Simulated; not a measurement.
# Bands by layer and vacuum level of the (110) face of hcp Mg (16-atom slab), part 3 of 3

Aim: the bands that angle-resolved photoemission would see on the (110) face of hcp Mg (16-atom slab), and the vacuum level.

DFT, PBE, plane-wave PAW, default files, scalar-relativistic (the session's first sound run).

So far, work function, upper face (eV): step 3 (relaxation) 3.47.

### Step 4. Layer-resolved bands, DOS and potential (continued)

Shapes are the site's partial DOS without matrix elements, which overweights lines from ligand s bands. Emission peaks, by row:

```csv
line,energy (eV),height (%)
"Mg L2,3",-3.45,91.56
"Mg L2,3",-2.2,100
```

Recipe: projected DOS times atomic cross section and asymmetry factor (unpolarised light, 54.7° from the beam), occupied states only, Fermi edge at 20 K, a Lorentzian width of 0.1 eV growing by 0.05 eV per eV of binding energy, and a resolution of 0.35 eV. Each atom is damped by exp[−depth/(λ cos θ)], θ = 0° from the normal, λ from the universal curve. Curves are cut 10 eV under the photon energy, above any shell that the free atom's threshold puts out of reach, or at the lower edge of the window: 8.6 eV at 21.2 eV, 8.6 eV at 150 eV, 8.6 eV at 400 eV, 8.6 eV at 1486.7 eV and 8.6 eV at 5950 eV. A star in tables and legends marks shells that hold the states left over by the projection (25.9 % of the filled ones), a stand-in for orbitals that the files don't project on. Matrix elements of the solid and inelastic losses aren't modelled, nor non-dipole terms, which matter above 3 keV.

How the area divides among the shells (%):

```csv
shell,21.2 eV,150 eV,400 eV,1486.7 eV,5950 eV
Mg 3s,90.1,86.2,92.6,97.6,99.3
Mg 3p*,9.9,13.8,7.4,2.4,0.7
```

Regions along c: top from 16.8 to 23.1 Å, middle from 11.3 to 15.9 Å.

States with weight above 0.08 nearest the zero at X of the zone, within the window kept, -6.7 to 3.3 eV (levels that the program groups as degenerate share a row):

```csv
E (eV),"weight, total","weight, top","weight, middle"
-1.19,2.00,0.57,0.45
-0.94,2.00,0.23,1.20
-0.43,2.00,0.60,0.36
-0.29,2.00,0.21,1.27
0.09,2.00,0.66,0.59
0.35,2.00,0.58,0.38
0.65,2.00,0.68,0.56
1.25,2.00,0.68,0.58
1.66,2.00,0.60,0.64
1.71,2.00,0.62,0.55
```

States with weight above 0.08 nearest the zero at Γ of the zone, within the window kept, -6.7 to 3.3 eV (levels that the program groups as degenerate share a row):

```csv
E (eV),"weight, total","weight, top","weight, middle"
-0.99,1.00,0.30,0.17
-0.67,1.00,0.33,0.23
-0.49,1.00,0.33,0.31
-0.36,1.00,0.25,0.33
-0.18,1.00,0.33,0.32
0.24,1.00,0.24,0.45
0.37,1.00,0.30,0.28
0.85,1.00,0.28,0.35
0.93,1.00,0.34,0.25
1.00,1.00,0.25,0.39
```

States with weight above 0.08 nearest the zero at Y of the zone, within the window kept, -6.7 to 3.3 eV (levels that the program groups as degenerate share a row):

```csv
E (eV),"weight, total","weight, top","weight, middle"
-1.31,2.00,0.57,0.48
-0.40,2.00,0.24,1.19
0.04,2.00,0.21,1.29
0.12,2.00,0.61,0.36
0.19,2.00,0.67,0.48
0.61,2.00,0.60,0.38
0.92,2.00,0.65,0.63
1.59,2.00,0.68,0.56
1.81,2.00,0.74,0.38
2.09,2.00,0.49,0.78
```

States with weight above 0.08 nearest the zero at S of the zone, within the window kept, -6.7 to 3.3 eV (levels that the program groups as degenerate share a row):

```csv
E (eV),"weight, total","weight, top","weight, middle"
-4.14,4.00,0.48,2.38
-3.58,4.00,1.18,0.76
-2.71,4.00,1.25,1.35
-1.43,4.00,1.06,1.46
0.01,4.00,1.20,0.87
1.58,4.00,1.27,1.17
3.17,4.00,1.33,0.94
```

The largest force component on a free atom is 0.040 eV/Å, a little over the usual target of 0.03 eV/Å. At the Fermi level the DOS is 7.11 states/eV a cell.

### Step 5. With RPBE

This step: DFT, RPBE, plane-wave PAW, default files, scalar-relativistic.

The run is repeated with RPBE on the same cell, to see how much the levels hang on the functional.

File input.yaml:

```yaml
crystal:
  lattice:
    - [5.2103, 0.0, 0.0]
    - [0.0, 5.5586706568, 0.0]
    - [0.0, 0.0, 27.2325500001]
  atoms:
    - { symbol: Mg, position: [0.75, 0.3427659628, 0.7026072256] }
    - { symbol: Mg, position: [0.25, 0.6572340372, 0.7026072256] }
    - { symbol: Mg, position: [0.75, 0.8377548828, 0.648901712] }
    - { symbol: Mg, position: [0.25, 0.1622451172, 0.648901712] }
    - { symbol: Mg, position: [0.75, 0.3349790376, 0.5875885299] }
    - { symbol: Mg, position: [0.25, 0.6650209624, 0.5875885299] }
    - { symbol: Mg, position: [0.75, 0.833333333, 0.529461986] }
    - { symbol: Mg, position: [0.25, 0.166666667, 0.529461986] }
    - { symbol: Mg, position: [0.75, 0.333333333, 0.470538014] }
    - { symbol: Mg, position: [0.25, 0.666666667, 0.470538014] }
    - { symbol: Mg, position: [0.75, 0.8349790376, 0.4124114701] }
    - { symbol: Mg, position: [0.25, 0.1650209624, 0.4124114701] }
    - { symbol: Mg, position: [0.75, 0.3377548828, 0.351098288] }
    - { symbol: Mg, position: [0.25, 0.6622451172, 0.351098288] }
    - { symbol: Mg, position: [0.75, 0.8427659628, 0.2973927744] }
    - { symbol: Mg, position: [0.25, 0.1572340372, 0.2973927744] }
kpoints:
  mp_grid: { grid: [8, 8, 1] }
scf:
  occupations: { method: fermi_dirac, width: 0.05 }
  n_extra_bands: 22
hamiltonian:
  xc: rpbe
  pseudopotentials: { kind: paw }
output:
  forces: true
  write_potential: true
  volumetric_format: []
  eigenstates:
    kpoints:
      - [0.5, 0.0, 0.0]
      - [0.45, 0.0, 0.0]
      - [0.4, 0.0, 0.0]
      - [0.35, 0.0, 0.0]
      - [0.3, 0.0, 0.0]
      - [0.25, 0.0, 0.0]
      # [... 28 more points ...]
      - [0.5, 0.125, 0.0]
      - [0.5, 0.0625, 0.0]
    e_range: [-8.0, 4.0]
    unfold:
      supercell_matrix: [[1, 0, 0], [0, 1, 0], [0, 0, 1]]
      layers:
        axis: 3
        edges: [0.15051, 0.381754, 0.415637, 0.584363, 0.618244, 0.849489]
```

On the command line:

```console
dft run input.yaml --threads 4 --pin off --max-ram 14336MiB --backend cpu --events-out ev --progress --plain --runs-dir out
```

Numbers of over 12 decimals in the logs are rounded to 6 here.

What it wrote:

```text
[...]
Crystal: 16 atoms, lattice volume = 788.718 Å³
Basis set: ecut = 420 eV, 15449 PW (Γ), exchange–correlation on 72×80×384 points (8 copies of the dense FFT grid, shifted against one another)
Bands: 102, of which v1, the nominal top of the filled ones, is band 80 counted from 1 (79 counted from 0)
Symmetry: 8 space group operations
[...]
k-points: 25 of 64
[...]
SCF iter   1: F=—  HF=-30823.541695 eV  |F-HF|=—  |Δ(HF+E_count)|=         —  Δρ=1.82e-3  dr2=1.82e-2  ethr=1.77e-3  ⟨swp⟩=12.7  Hψ=13289  notcnv=0  defer=104
[...]
SCF iter   6: F=-30823.537752 eV  HF=-30823.537752 eV  |F-HF|=4.63e-8  |Δ(HF+E_count)|=   1.32e-6  Δρ=1.82e-6  dr2=6.55e-8  ethr=6.25e-11  ⟨swp⟩=23.6  Hψ=19877  notcnv=0
SCF 1 converged in 6 iterations: F = -30823.537752 eV  dr2 = 6.55e-8
[...]
SCF converged after 6 iterations
Free energy (F): -30823.537752 eV
[...]
Internal energy: -30823.482197 eV  (E = F + TS)
E sigma→0 (E₀):  -30823.509974 eV
Entropy (-TS):   -0.055555 eV (-3.472 meV/atom)
Fermi energy:    0.931407 eV
[...]
--- Forces (eV/Å), atoms counted from 1 ---
  atom   1  Mg    -0.00000000    -0.03385982     0.07926197
  atom   2  Mg     0.00000000     0.03385982     0.07926197
  atom   3  Mg     0.00000000     0.03191684     0.00610433
  atom   4  Mg    -0.00000000    -0.03191684     0.00610433
  atom   5  Mg    -0.00000000     0.00340190     0.04447360
  atom   6  Mg     0.00000000    -0.00340190     0.04447360
  atom   7  Mg    -0.00000000     0.03592014     0.00389169
  atom   8  Mg     0.00000000    -0.03592014     0.00389169
  atom   9  Mg    -0.00000000     0.03592014    -0.00389169
  atom  10  Mg     0.00000000    -0.03592014    -0.00389169
  atom  11  Mg     0.00000000     0.00340190    -0.04447360
  atom  12  Mg     0.00000000    -0.00340190    -0.04447360
  atom  13  Mg     0.00000000     0.03191684    -0.00610433
  atom  14  Mg    -0.00000000    -0.03191684    -0.00610433
  atom  15  Mg    -0.00000000    -0.03385982    -0.07926197
  atom  16  Mg     0.00000000     0.03385982    -0.07926197
  max |Σ_I F_I| component: 1.39e-17 eV/Å
--- Band table (eV; the first three rows and the last of 25) ---
  k-point 0: bands = [... 76 lower, -0.0815, 0.2788, 0.4268, 0.5903, 0.7271, 1.1917, 1.2839, 1.7761, ... 18 higher]
  k-point 1: bands = [... 76 lower, 0.1767, 0.5219, 0.5390, 0.6980, 0.7958, 1.4265, 1.5461, 1.5799, ... 18 higher]
  k-point 2: bands = [... 76 lower, 0.1960, 0.7148, 1.0010, 1.2308, 1.3545, 1.5030, 1.7196, 1.9092, ... 18 higher]
  k-point 24: bands = [... 76 lower, -0.4990, -0.4990, -0.4990, -0.4990, 0.9399, 0.9399, 0.9399, 0.9399, ... 18 higher]
```

Run time: 94 s. Hardware: 4 threads of Arm Neoverse V1, shared host; peak memory 2.4 GiB; 6.2 min of CPU time.

Numbers from this step:

* free energy: -30823.5378 eV
* energy at zero smearing: -30823.5100 eV
* smearing term TS: 0.05555 eV
* Fermi energy: 0.9314 eV
* work function, upper face: 3.393 eV
* work function, lower face: 3.393 eV

A(k,E), total over k along the path and E. Zero: Fermi level.

Values in eV⁻¹, 12 rows by 16 columns, each cell a mean:
```
5.0 5.9 6.0 5.9 6.4 6.1 5.0 4.6 3.7 4.1 4.3 2.3 3.0 4.3 3.2 4.4
4.0 3.9 6.1 6.0 4.1 5.1 6.0 5.3 5.6 5.7 3.0 2.3 2.8 3.1 5.7 4.2
4.4 5.7 5.8 3.9 3.6 4.5 5.8 4.7 4.6 2.8 2.6 2.8 1.6 2.4 3.5 4.7
6.6 4.9 3.2 3.9 3.9 4.3 4.5 7.0 5.6 3.3 2.6 2.5 3.8 3.0 3.4 5.9
5.4 4.1 4.1 4.4 5.8 5.4 4.2 2.9 3.6 4.0 3.3 3.1 1.7 3.0 4.1 5.2
1.3 3.3 3.7 4.7 4.7 2.5 1.8 1.5 1.5 3.3 2.9 3.3 3.1 3.1 3.2 1.4
1.9 1.2 1.9 2.3 1.5 2.4 1.5 1.6 2.1 2.3 4.4 3.6 4.1 4.1 3.1 2.1
1.7 2.1 2.2 1.1 0.9 1.5 2.3 1.5 1.5 2.0 2.5 5.0 5.4 3.5 2.1 2.0
2.5 2.2 0.9 0.4 0.4 0.4 1.6 2.5 2.4 2.3 2.9 3.0 2.9 3.4 2.4 2.3
2.2 1.4 1.2 1.1 1.1 1.1 1.2 2.3 2.6 2.2 1.4 0.2 0.1 0.5 1.8 2.1
0.1 0.8 1.3 1.8 1.8 1.8 1.2 0.5 0.1 0.1 0.1 0.1 0.1 0.1 0.1 0.1
0.0 0.1 0.1 0.2 0.2 0.1 0.1 0.0 0.0 0.0 0.0 0.0 0.0 0.0 0.0 0.0
```
Columns: k along the path (Å⁻¹) from 0 to 2.34 (not evenly spaced); rows upwards: E (eV) from -7.7 to 3.28.

Peaks of A(k,E) at the labelled points: for each region the eleven nearest the zero at most, each over 6 % of that point's highest, and the highest may be left out; weight and spread sum the levels within three half widths or 0.3 eV, so near peaks share levels. Peaks of the spectral function, the first 40 of 120 rows:

```csv
point,weight on,E (eV),A (1/eV),weight near the peak,rms spread of levels (eV)
X,total,-2.62,8.08,2,0
X,total,-1.18,9.122,4,0.114
X,total,-0.96,9.293,4,0.114
X,total,-0.44,9.9,4,0.092
X,total,-0.26,9.989,4,0.092
X,total,0.08,9.422,4,0.144
X,total,0.38,9.506,6,0.226
X,total,0.64,9.155,4,0.134
X,total,1.3,8.826,2,0
X,total,1.68,14.95,4,0.026
X,total,2.8,8.612,2,0
X,top,-2.62,2.071,0.513,0
X,top,-1.18,2.444,0.803,0.103
X,top,-0.96,1.292,0.803,0.103
X,top,-0.44,2.647,0.797,0.08
X,top,-0.28,1.445,0.797,0.08
X,top,0.08,2.992,1.243,0.143
X,top,0.38,2.786,1.925,0.232
X,top,0.64,3.059,1.261,0.133
X,top,1.3,2.98,0.685,0
X,top,1.68,4.573,1.228,0.025
X,top,2.8,2.038,0.464,0
X,middle,-2.62,3.077,0.763,0
X,middle,-1.18,2.434,1.65,0.102
X,middle,-0.96,5.108,1.65,0.102
X,middle,-0.26,5.568,1.648,0.076
X,middle,0.08,2.816,0.961,0.141
X,middle,0.38,2.003,1.514,0.24
X,middle,0.64,2.506,0.933,0.131
X,middle,1.3,2.514,0.565,0
X,middle,1.68,4.428,1.174,0.025
X,middle,2.8,3.51,0.844,0
X,middle,3.16,2.42,0.93,0.083
Γ,total,-1.96,8.155,2,0.017
Γ,total,-1.42,9.955,3,0.059
Γ,total,-1.04,12.06,3,0.022
Γ,total,-0.64,6.061,3,0.127
Γ,total,-0.5,6.436,4,0.169
Γ,total,-0.34,6.47,3,0.123
Γ,total,-0.22,5.943,3,0.123
```

The planar mean, electrostatic potential oscillates, so the rows of the table below give means over windows of 1.56 Å about each position, cut where the curve ends. Its maxima inside the range that stand out by 2 % of the span (Å: eV): 8.8: -2.81, 10.4: -1.60, 12.1: -2.11, 13.6: -1.97, 15.2: -2.11, 16.9: -1.60, 18.4: -2.81. Its minima: 8.1: -6.53, 9.5: -6.60, 11.2: -6.53, 12.8: -6.56, 14.5: -6.56, 16.0: -6.53, 17.7: -6.60, 19.1: -6.53.

From the Fermi level. Table of planar mean, electrostatic potential by z; means over each step:

```csv
z (Å),"planar mean, electrostatic potential (eV)"
0.78,3.39
2.34,3.39
3.90,3.39
5.46,3.28
7.02,0.831
8.58,-4.71
10.14,-3.83
11.70,-4.23
13.26,-4.18
14.82,-4.26
16.38,-3.96
17.94,-4.57
19.50,-2.95
21.06,2.90
22.62,3.37
24.18,3.39
25.74,3.39
```

Levels are drawn here with a half width of 0.08 eV, so heights of A(k,E) don't compare between steps with other widths.

Side by side:

```csv
quantity,this run,base run,difference
"work function, upper face (eV)",3.3925,3.4692,-0.0767
"work function, lower face (eV)",3.3925,3.4692,-0.0767
```

One result that differs is the work function, upper face, 3.39 eV against 3.47 eV.

### Step 6. What came out

```
work function : 3.47 eV
```

**Reading.** The Fermi level of the (110) face of hcp Mg (16-atom slab) lies 3.47 eV below the vacuum. No level with weight over 0.3 between −3.0 and 3.0 eV at the labelled points has over 36 % of its weight in the top region and under 6 % in the middle, the test used here for a surface state; levels near these limits can still be surface states of a thicker slab. With RPBE, the work function moves from 3.47 to 3.39 eV. The slab's own atoms span 11.0 Å, so bulk bands appear as a few quantum-well levels, and states of the two faces can mix.

[Logs are printed without paths, hosts, clocks, repeated set-up lines and the standing remarks that a program may print on its own settings, such as how far it seeks lower states.]

[Hosts, paths, dates, database ids (printed as entryN), source tags and the programs' standing remarks are cut or masked in the printed files.]

[Maps of the electrostatic potential energy from the program leave out the sawtooth potential of an applied field or a dipole correction, so their vacuum need not be flat; work functions include it.]
